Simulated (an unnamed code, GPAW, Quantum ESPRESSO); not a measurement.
# TiSi2: valence-band photoemission, part 5 of 8

What would valence photoemission of TiSi2 look like, and what sets its shape?

unnamed code, Quantum ESPRESSO 7.5 and GPAW 26.7.0; DFT, PBE, plane-wave PAW, default files, scalar-relativistic (the session's first sound run).

So far. Step 2 (Self-consistent run, DOS and bands): At the Fermi level the DOS is 2.18 states/eV a cell, and on the broadened curves Ti 3d holds 70 % of the total there. Step 5 (The same cell in Quantum ESPRESSO): The run ends at a pressure of 2.25 GPa, with forces up to 0.20 eV/Å.

The database entry behind the starting cell is an old determination (1939), so it need not match the best structure at ambient conditions.

### Step 7. Projected DOS and spectra

Level of this step: DFT, PBE, plane waves, ultrasoft GBRV pseudopotentials, scalar-relativistic (Quantum ESPRESSO).

projwfc.x splits the states by atom and shell, which the spectra need, since each shell has its own cross section.

projwfc.in

```
&projwfc
  prefix = 'pes'
  outdir = './tmp'
  filpdos = 'pes'
  ngauss = 0
  degauss = 0.00735
  DeltaE = 0.05
  Emin = -17.34
  Emax = 24.66
/
```

Run with:

```console
$ OMP_NUM_THREADS=1 mpirun -n 2 projwfc.x -nk 2 -in projwfc.in > projwfc.out
```

What it wrote:

```text
[banner, memory and clock lines left out]
Program PROJWFC v.7.5 starts

          URL

     ./tmp/pes.save/

     IMPORTANT: XC functional enforced from input :
     Exchange-correlation= PBE
                           (   1   4   3   4   0   0   0)
     Any further DFT definition will be discarded
     Please, verify this is what you really want

     G-vector sticks info

     Check: negative core charge=   -0.000003

     negative rho (up, down):  1.409E-03 0.000E+00

     Gaussian broadening (read from input): ngauss,degauss=   0    0.007350

     Calling projwave ....

  Problem Sizes
  natomwfc =           36
  nbnd     =           36
  nkstot   =          428
  npwx     =         2440
  nkb      =          108

     Atomic states used for projection
     (read from pseudopotential files):

     state #   1: atom   1 (Ti ), wfc  1 (l=0 m= 1)
     state #   2: atom   1 (Ti ), wfc  2 (l=1 m= 1)
     state #   3: atom   1 (Ti ), wfc  2 (l=1 m= 2)
     state #   4: atom   1 (Ti ), wfc  2 (l=1 m= 3)
     state #   5: atom   1 (Ti ), wfc  3 (l=0 m= 1)
     state #   6: atom   1 (Ti ), wfc  4 (l=2 m= 1)
     state #   7: atom   1 (Ti ), wfc  4 (l=2 m= 2)
     state #   8: atom   1 (Ti ), wfc  4 (l=2 m= 3)
     state #   9: atom   1 (Ti ), wfc  4 (l=2 m= 4)
     state #  10: atom   1 (Ti ), wfc  4 (l=2 m= 5)
     state #  11: atom   2 (Ti ), wfc  1 (l=0 m= 1)
     state #  12: atom   2 (Ti ), wfc  2 (l=1 m= 1)
     state #  13: atom   2 (Ti ), wfc  2 (l=1 m= 2)
     state #  14: atom   2 (Ti ), wfc  2 (l=1 m= 3)
     state #  15: atom   2 (Ti ), wfc  3 (l=0 m= 1)
     state #  16: atom   2 (Ti ), wfc  4 (l=2 m= 1)
     state #  17: atom   2 (Ti ), wfc  4 (l=2 m= 2)
     state #  18: atom   2 (Ti ), wfc  4 (l=2 m= 3)
     state #  19: atom   2 (Ti ), wfc  4 (l=2 m= 4)
     state #  20: atom   2 (Ti ), wfc  4 (l=2 m= 5)
     state #  21: atom   3 (Si ), wfc  1 (l=0 m= 1)
     state #  22: atom   3 (Si ), wfc  2 (l=1 m= 1)
     state #  23: atom   3 (Si ), wfc  2 (l=1 m= 2)
     state #  24: atom   3 (Si ), wfc  2 (l=1 m= 3)
     state #  25: atom   4 (Si ), wfc  1 (l=0 m= 1)
     state #  26: atom   4 (Si ), wfc  2 (l=1 m= 1)
     state #  27: atom   4 (Si ), wfc  2 (l=1 m= 2)
     state #  28: atom   4 (Si ), wfc  2 (l=1 m= 3)
     state #  29: atom   5 (Si ), wfc  1 (l=0 m= 1)
     state #  30: atom   5 (Si ), wfc  2 (l=1 m= 1)
     state #  31: atom   5 (Si ), wfc  2 (l=1 m= 2)
     state #  32: atom   5 (Si ), wfc  2 (l=1 m= 3)
     state #  33: atom   6 (Si ), wfc  1 (l=0 m= 1)
     state #  34: atom   6 (Si ), wfc  2 (l=1 m= 1)
     state #  35: atom   6 (Si ), wfc  2 (l=1 m= 2)
     state #  36: atom   6 (Si ), wfc  2 (l=1 m= 3)

 k =   0.0000000000  0.0000000000  0.0000000000
==== e(   1) =   -43.58190 eV ====
     psi = 0.490*[#   1]+0.490*[#  11]+0.004*[#  21]+0.004*[#  25]+0.004*[#  29]
          +0.004*[#  33]+0.002*[#   5]+0.002*[#  15]
    |psi|^2 = 1.000
==== e(   2) =   -43.55301 eV ====
     psi = 0.496*[#   1]+0.496*[#  11]+0.003*[#   5]+0.003*[#  15]
    |psi|^2 = 1.000
==== e(   3) =   -19.97354 eV ====
     psi = 0.484*[#   2]+0.484*[#  12]+0.006*[#  22]+0.006*[#  26]+0.006*[#  30]
          +0.006*[#  34]+0.002*[#  23]+0.002*[#  27]+0.002*[#  31]+0.002*[#  35]

    |psi|^2 = 0.999
==== e(   4) =   -19.95642 eV ====
     psi = 0.492*[#   4]+0.492*[#  14]+0.004*[#  24]+0.004*[#  28]+0.004*[#  32]
          +0.004*[#  36]
    |psi|^2 = 0.999
==== e(   5) =   -19.87842 eV ====
     psi = 0.493*[#   3]+0.493*[#  13]+0.002*[#  22]+0.002*[#  26]+0.002*[#  30]
          +0.002*[#  34]+0.001*[#  23]+0.001*[#  27]+0.001*[#  31]+0.001*[#  35]

    |psi|^2 = 0.999
==== e(   6) =   -19.86339 eV ====
     psi = 0.491*[#   3]+0.491*[#  13]+0.002*[#  23]+0.002*[#  27]+0.002*[#  31]
          +0.002*[#  35]+0.002*[#  22]+0.002*[#  26]+0.002*[#  30]+0.002*[#  34]

    |psi|^2 = 0.999
==== e(   7) =   -19.84574 eV ====
     psi = 0.493*[#   2]+0.493*[#  12]+0.002*[#  22]+0.002*[#  26]+0.002*[#  30]
          +0.002*[#  34]+0.001*[#  23]+0.001*[#  27]+0.001*[#  31]+0.001*[#  35]

    |psi|^2 = 0.999
==== e(   8) =   -19.84204 eV ====
     psi = 0.496*[#   4]+0.496*[#  14]+0.001*[#  24]+0.001*[#  28]+0.001*[#  32]
          +0.001*[#  36]
    |psi|^2 = 0.999
==== e(   9) =     0.06346 eV ====
     psi = 0.167*[#   5]+0.167*[#  15]+0.161*[#  21]+0.161*[#  25]+0.161*[#  29]
          +0.161*[#  33]+0.008*[#   1]+0.008*[#  11]+0.001*[#  24]+0.001*[#  28]
          +0.001*[#  32]+0.001*[#  36]
    |psi|^2 = 1.000
==== e(  10) =     5.79874 eV ====
     psi = 0.168*[#  21]+0.168*[#  25]+0.168*[#  29]+0.168*[#  33]+0.097*[#   6]
          +0.097*[#  16]+0.026*[#  24]+0.026*[#  28]+0.026*[#  32]+0.026*[#  36]
          +0.008*[#   9]+0.008*[#  19]+0.003*[#   5]+0.003*[#  15]
    |psi|^2 = 0.991
==== e(  11) =     6.93987 eV ====
     psi = 0.215*[#  21]+0.215*[#  25]+0.215*[#  29]+0.215*[#  33]+0.043*[#   7]
          +0.043*[#  17]+0.010*[#  24]+0.010*[#  28]+0.010*[#  32]+0.010*[#  36]
          +0.001*[#   4]+0.001*[#  14]
    |psi|^2 = 0.987
==== e(  12) =     7.29258 eV ====
     psi = 0.173*[#  22]+0.173*[#  26]+0.173*[#  30]+0.173*[#  34]+0.060*[#  23]
          +0.060*[#  27]+0.060*[#  31]+0.060*[#  35]+0.029*[#  10]+0.029*[#  20]
          +0.003*[#   2]+0.003*[#  12]
    |psi|^2 = 0.998
==== e(  13) =     7.82882 eV ====
     psi = 0.178*[#  24]+0.178*[#  28]+0.178*[#  32]+0.178*[#  36]+0.076*[#   9]
          +0.076*[#  19]+0.025*[#  21]+0.025*[#  25]+0.025*[#  29]+0.025*[#  33]
          +0.009*[#   5]+0.009*[#  15]+0.005*[#   6]+0.005*[#  16]
    |psi|^2 = 0.992
==== e(  14) =     8.80338 eV ====
     psi = 0.182*[#  23]+0.182*[#  27]+0.182*[#  31]+0.182*[#  35]+0.099*[#  10]
          +0.099*[#  20]+0.014*[#  22]+0.014*[#  26]+0.014*[#  30]+0.014*[#  34]
          +0.004*[#   2]+0.004*[#  12]
    |psi|^2 = 0.992
==== e(  15) =     8.86123 eV ====
     psi = 0.156*[#  21]+0.156*[#  25]+0.156*[#  29]+0.156*[#  33]+0.125*[#   7]
          +0.125*[#  17]+0.024*[#  24]+0.024*[#  28]+0.024*[#  32]+0.024*[#  36]
          +0.001*[#   4]+0.001*[#  14]
    |psi|^2 = 0.973
==== e(  16) =    10.01674 eV ====
     psi = 0.135*[#  23]+0.135*[#  27]+0.135*[#  31]+0.135*[#  35]+0.072*[#  10]
          +0.072*[#  20]+0.071*[#  22]+0.071*[#  26]+0.071*[#  30]+0.071*[#  34]
          +0.012*[#   2]+0.012*[#  12]
    |psi|^2 = 0.989
[...]
psi = 0.148*[#  24]+0.148*[#  28]+0.148*[#  32]+0.148*[#  36]+0.101*[#   9]
          +0.101*[#  19]+0.048*[#   6]+0.048*[#  16]+0.036*[#   5]+0.036*[#  15]
          +0.003*[#  21]+0.003*[#  25]+0.003*[#  29]+0.003*[#  33]
[...]
+0.099*[#  27]+0.099*[#  31]+0.099*[#  35]+0.007*[#   3]+0.007*[#  13]
          +0.002*[#   8]+0.002*[#  18]
[...]
+0.009*[#  24]+0.009*[#  28]+0.009*[#  32]+0.009*[#  36]
[...]
+0.002*[#  31]+0.002*[#  35]
[...]
+0.133*[#  17]+0.002*[#   4]+0.002*[#  14]
[...]
+0.012*[#   9]+0.012*[#  19]
[...]
k =   0.0886844161  0.0513951819 -0.0496645216
[...]
+0.004*[#  33]+0.001*[#   5]+0.001*[#  15]
[...]
psi = 0.496*[#   1]+0.496*[#  11]+0.003*[#   5]+0.003*[#  15]
[...]
+0.002*[#  31]+0.002*[#  35]
[...]
+0.001*[#  23]+0.001*[#  27]+0.001*[#  31]+0.001*[#  35]
[...]
+0.001*[#   4]+0.001*[#  14]+0.001*[#   2]+0.001*[#  12]
[...]
+0.001*[#  23]+0.001*[#  27]+0.001*[#  31]+0.001*[#  35]
[...]
+0.002*[#  31]+0.002*[#  35]
[...]
+0.002*[#  15]
[...]
+0.001*[#  12]
[...]
+0.005*[#  16]
[...]
+0.003*[#  15]+0.002*[#   6]+0.002*[#  16]
[...]
+0.003*[#   2]+0.003*[#  12]
[...]
+0.001*[#   1]+0.001*[#  11]
[...]
+0.002*[#  36]
[...]
+0.003*[#  15]+0.002*[#   3]+0.002*[#  13]
[...]
+0.003*[#  13]+0.002*[#   4]+0.002*[#  14]
[...]
+0.001*[#  36]
[...]
+0.001*[#  26]+0.001*[#  30]+0.001*[#  34]
[...]
+0.003*[#  34]+0.003*[#   7]+0.003*[#  17]
[...]
+0.004*[#  24]+0.004*[#  28]+0.004*[#  32]+0.004*[#  36]
[...]
+0.002*[#  26]+0.002*[#  30]+0.002*[#  34]
[...]
+0.004*[#  26]+0.004*[#  30]+0.004*[#  34]
[...]
+0.002*[#  33]
[...]
+0.002*[#  35]
[...]
+0.006*[#  17]
[...]
+0.001*[#  14]
[...]
+0.001*[#  17]
[...]
+0.009*[#   9]+0.009*[#  19]+0.001*[#   1]+0.001*[#  11]
[...]
+0.001*[#  32]+0.001*[#  36]
[...]
k =   0.1773688322  0.1027903638 -0.0993290433
[...]
+0.001*[#  24]+0.001*[#  28]+0.001*[#  32]+0.001*[#  36]
[...]
psi = 0.494*[#   1]+0.494*[#  11]+0.003*[#   5]+0.003*[#  15]
[...]
+0.002*[#  23]+0.002*[#  27]+0.002*[#  31]+0.002*[#  35]
[...]
+0.001*[#  23]+0.001*[#  27]+0.001*[#  31]+0.001*[#  35]
[...]
+0.002*[#  23]+0.002*[#  27]+0.002*[#  31]+0.002*[#  35]
[...]
+0.013*[#  13]
[...]
+0.001*[#   5]+0.001*[#  12]+0.001*[#  15]
[...]
+0.002*[#  16]
[...]
+0.004*[#  16]+0.002*[#   8]+0.002*[#  18]
[...]
+0.005*[#  12]+0.001*[#   3]+0.001*[#  13]
[...]
+0.004*[#  12]+0.002*[#   4]+0.002*[#  14]
[...]
+0.002*[#  25]+0.002*[#  29]+0.002*[#  33]
[...]
+0.001*[#  33]
[...]
k =   0.2660532482  0.1541855456 -0.1489935649
[...]
k =   0.3547376643  0.2055807275 -0.1986580866
[...]
k =   0.4434220804  0.2569759094 -0.2483226082
[...]
k =   0.5321064965  0.3083710913 -0.2979871298
[...]
+0.091*[#  14]
[...]
psi = 0.280*[#   4]+0.280*[#  14]+0.216*[#   2]+0.216*[#  12]
[...]
+0.001*[#   4]+0.001*[#  14]
[...]
+0.001*[#   3]+0.001*[#   4]+0.001*[#  13]+0.001*[#  14]
[...]
+0.001*[#   4]+0.001*[#  14]
[...]
+0.028*[#  36]+0.013*[#  21]+0.013*
[... cut ...]
7*[#  25]+0.027*[#  29]+0.027*[#  33]+0.020*[#  22]
[...]
k =   0.3547376643 -0.7195325463 -0.0000000000
[...]
+0.001*[#  15]
[...]
+0.001*[#  15]
[...]
+0.002*[#  22]+0.002*[#  26]+0.002*[#  30]+0.002*[#  34]
[...]
+0.002*[#  22]+0.002*[#  26]+0.002*[#  30]+0.002*[#  34]
[...]
+0.001*[#  23]+0.001*[#  27]+0.001*[#  31]+0.001*[#  35]
[...]
+0.001*[#  23]+0.001*[#  27]+0.001*[#  31]+0.001*[#  35]
[...]
+0.002*[#  13]+0.002*[#  16]
[...]
+0.002*[#  13]+0.002*[#  16]
[...]
+0.001*[#   2]+0.001*[#  12]
[...]
+0.001*[#   2]+0.001*[#  12]
[...]
+0.002*[#  11]
[...]
+0.002*[#  11]
[...]
+0.002*[#   8]+0.002*[#  18]
[...]
+0.002*[#   8]+0.002*[#  18]
[...]
+0.002*[#  27]+0.002*[#  31]+0.002*[#  35]
[...]
+0.002*[#  27]+0.002*[#  31]+0.002*[#  35]
[...]
+0.002*[#   7]+0.002*[#  17]+0.001*[#   6]+0.001*[#  16]
[...]
+0.002*[#   7]+0.002*[#  17]+0.001*[#   6]+0.001*[#  16]
[...]
+0.007*[#  20]+0.002*[#   9]+0.002*[#  19]
[...]
psi = 0.083*[#   8]+0.083*[#  18]+0.082*[#  24]+0.082*[#  28]+0.082*[#  32]
[...]
+0.007*[#  20]+0.002*[#   9]+0.002*[#  19]
    |psi|^2 = 0.924
==== e(  31) =    17.58267 eV ====
     psi = 0.138*[#   7]+0.138*[#  17]+0.047*[#   8]+0.047*[#  18]+0.038*[#  23]
[...]
+0.004*[#  26]+0.004*[#  30]+0.004*[#  34]
    |psi|^2 = 0.931
==== e(  32) =    17.58267 eV ====
     psi = 0.138*[#   7]+0.138*[#  17]+0.047*[#   8]+0.047*[#  18]+0.038*[#  23]
[...]
+0.004*[#  26]+0.004*[#  30]+0.004*[#  34]
    |psi|^2 = 0.931
==== e(  33) =    19.30248 eV ====
     psi = 0.118*[#  23]+0.118*[#  27]+0.118*[#  31]+0.118*[#  35]+0.056*[#  24]
[...]
+0.001*[#  16]
    |psi|^2 = 0.957
==== e(  34) =    19.30248 eV ====
     psi = 0.118*[#  23]+0.118*[#  27]+0.118*[#  31]+0.118*[#  35]+0.056*[#  24]
[...]
+0.001*[#  16]
    |psi|^2 = 0.957
==== e(  35) =    20.55936 eV ====
     psi = 0.066*[#  22]+0.066*[#  26]+0.066*[#  30]+0.066*[#  34]+0.048*[#   5]
[...]
+0.010*[#  36]+0.007*[#  21]+0.007*[#  25]+0.007*[#  29]+0.007*[#  33]
          +0.006*[#   9]+0.006*[#  19]+0.004*[#  10]+0.004*[#  20]+0.002*[#   7]
          +0.002*[#  17]+0.001*[#   1]+0.001*[#  11]
    |psi|^2 = 0.558
==== e(  36) =    20.55936 eV ====
     psi = 0.066*[#  22]+0.066*[#  26]+0.066*[#  30]+0.066*[#  34]+0.048*[#   5]
          +0.048*[#  15]+0.020*[#  23]+0.020*[#  27]+0.020*[#  31]+0.020*[#  35]
          +0.012*[#   6]+0.012*[#  16]+0.010*[#  24]+0.010*[#  28]+0.010*[#  32]
          +0.010*[#  36]+0.007*[#  21]+0.007*[#  25]+0.007*[#  29]+0.007*[#  33]
          +0.006*[#   9]+0.006*[#  19]+0.004*[#  10]+0.004*[#  20]+0.002*[#   7]
          +0.002*[#  17]+0.001*[#   1]+0.001*[#  11]
    |psi|^2 = 0.558

 k =   0.5321064965 -0.7195325463 -0.0000000000
==== e(   1) =   -43.56730 eV ====
     psi = 0.478*[#   1]+0.478*[#  11]+0.005*[#  23]+0.005*[#  27]+0.005*[#  31]
          +0.005*[#  35]+0.003*[#  22]+0.003*[#  26]+0.003*[#  30]+0.003*[#  34]
          +0.003*[#  24]+0.003*[#  28]+0.003*[#  32]+0.003*[#  36]+0.001*[#   5]
          +0.001*[#  15]
    |psi|^2 = 1.000
==== e(   2) =   -43.56730 eV ====
     psi = 0.478*[#   1]+0.478*
```

Numbers from this step:

| Quantity | Value |
| --- | --- |
| share of occupied states in no projected shell | 0.0236 of the occupied states in the window |
| DOS at the Fermi level | 2.228 states/eV/cell |

Maxima picked by a test of local sharpness, so broad peaks and shoulders can be missing; peaks within 0.45 eV of a curve's cut are left out. Valence peaks, by row:

```tsv
photon energy (eV)	binding energy (eV)	height (% of the maximum within 13 eV)	main shell	its share (%)
21.2	7.945	6.967	Ti 3d	57.97
21.2	1.095	100	Ti 3d	94.88
40.8	10.4	4.166	Si 3s	55.63
40.8	7.945	8.626	Ti 3d	46.19
40.8	6.145	9.295	Ti 3d	54.04
40.8	1.095	100	Ti 3d	93.59
600	10.5	30.02	Si 3s	78.14
600	9.195	31.09	Si 3s	72.81
600	8.045	41.1	Si 3s	70.78
600	6.145	38.21	Si 3s	68.06
600	1.195	100	Ti 3d	60.42
1487	10.5	69.63	Si 3s	86.46
1487	9.245	69.04	Si 3s	84.17
1487	8.045	89.3	Si 3s	83.61
1487	6.145	81.3	Si 3s	82.09
1487	2.045	88.01	Si 3p	42.06
1487	1.245	100	Ti 3d	39.21
5415	10.5	81.01	Si 3s	90.61
5415	9.245	78.1	Si 3s	90.72
5415	8.095	100	Si 3s	91.01
5415	6.145	90.32	Si 3s	90.1
5415	3.545	59.15	Si 3s	69.48
5415	2.745	59.87	Si 3s	67.53
```

Spectra as before, but with a recipe of its own (widths, and in some runs the light), which changes peak heights and what is resolved: Gaussian 0.35 eV, Lorentzian 0.05 eV plus 0.03 times the binding energy, unpolarised light, analyser at 54.7°, Fermi edge at 20 K; some photon energies differ too.

(Continued in part 6 of 8.)

[Logs are printed without paths, hosts, clocks, repeated set-up lines and the standing remarks that a program may print on its own settings, such as how far it seeks lower states.]

[Hosts, paths, dates, database ids (printed as entryN), source tags and the programs' standing remarks are cut or masked in the printed files.]

[Maps of the electrostatic potential energy from the unnamed code leave out the sawtooth potential of an applied field or a dipole correction, so their vacuum need not be flat; work functions include it.]

[Peak lists hold at most the 14 tallest peaks of each spectrum; further lines can be left out.]
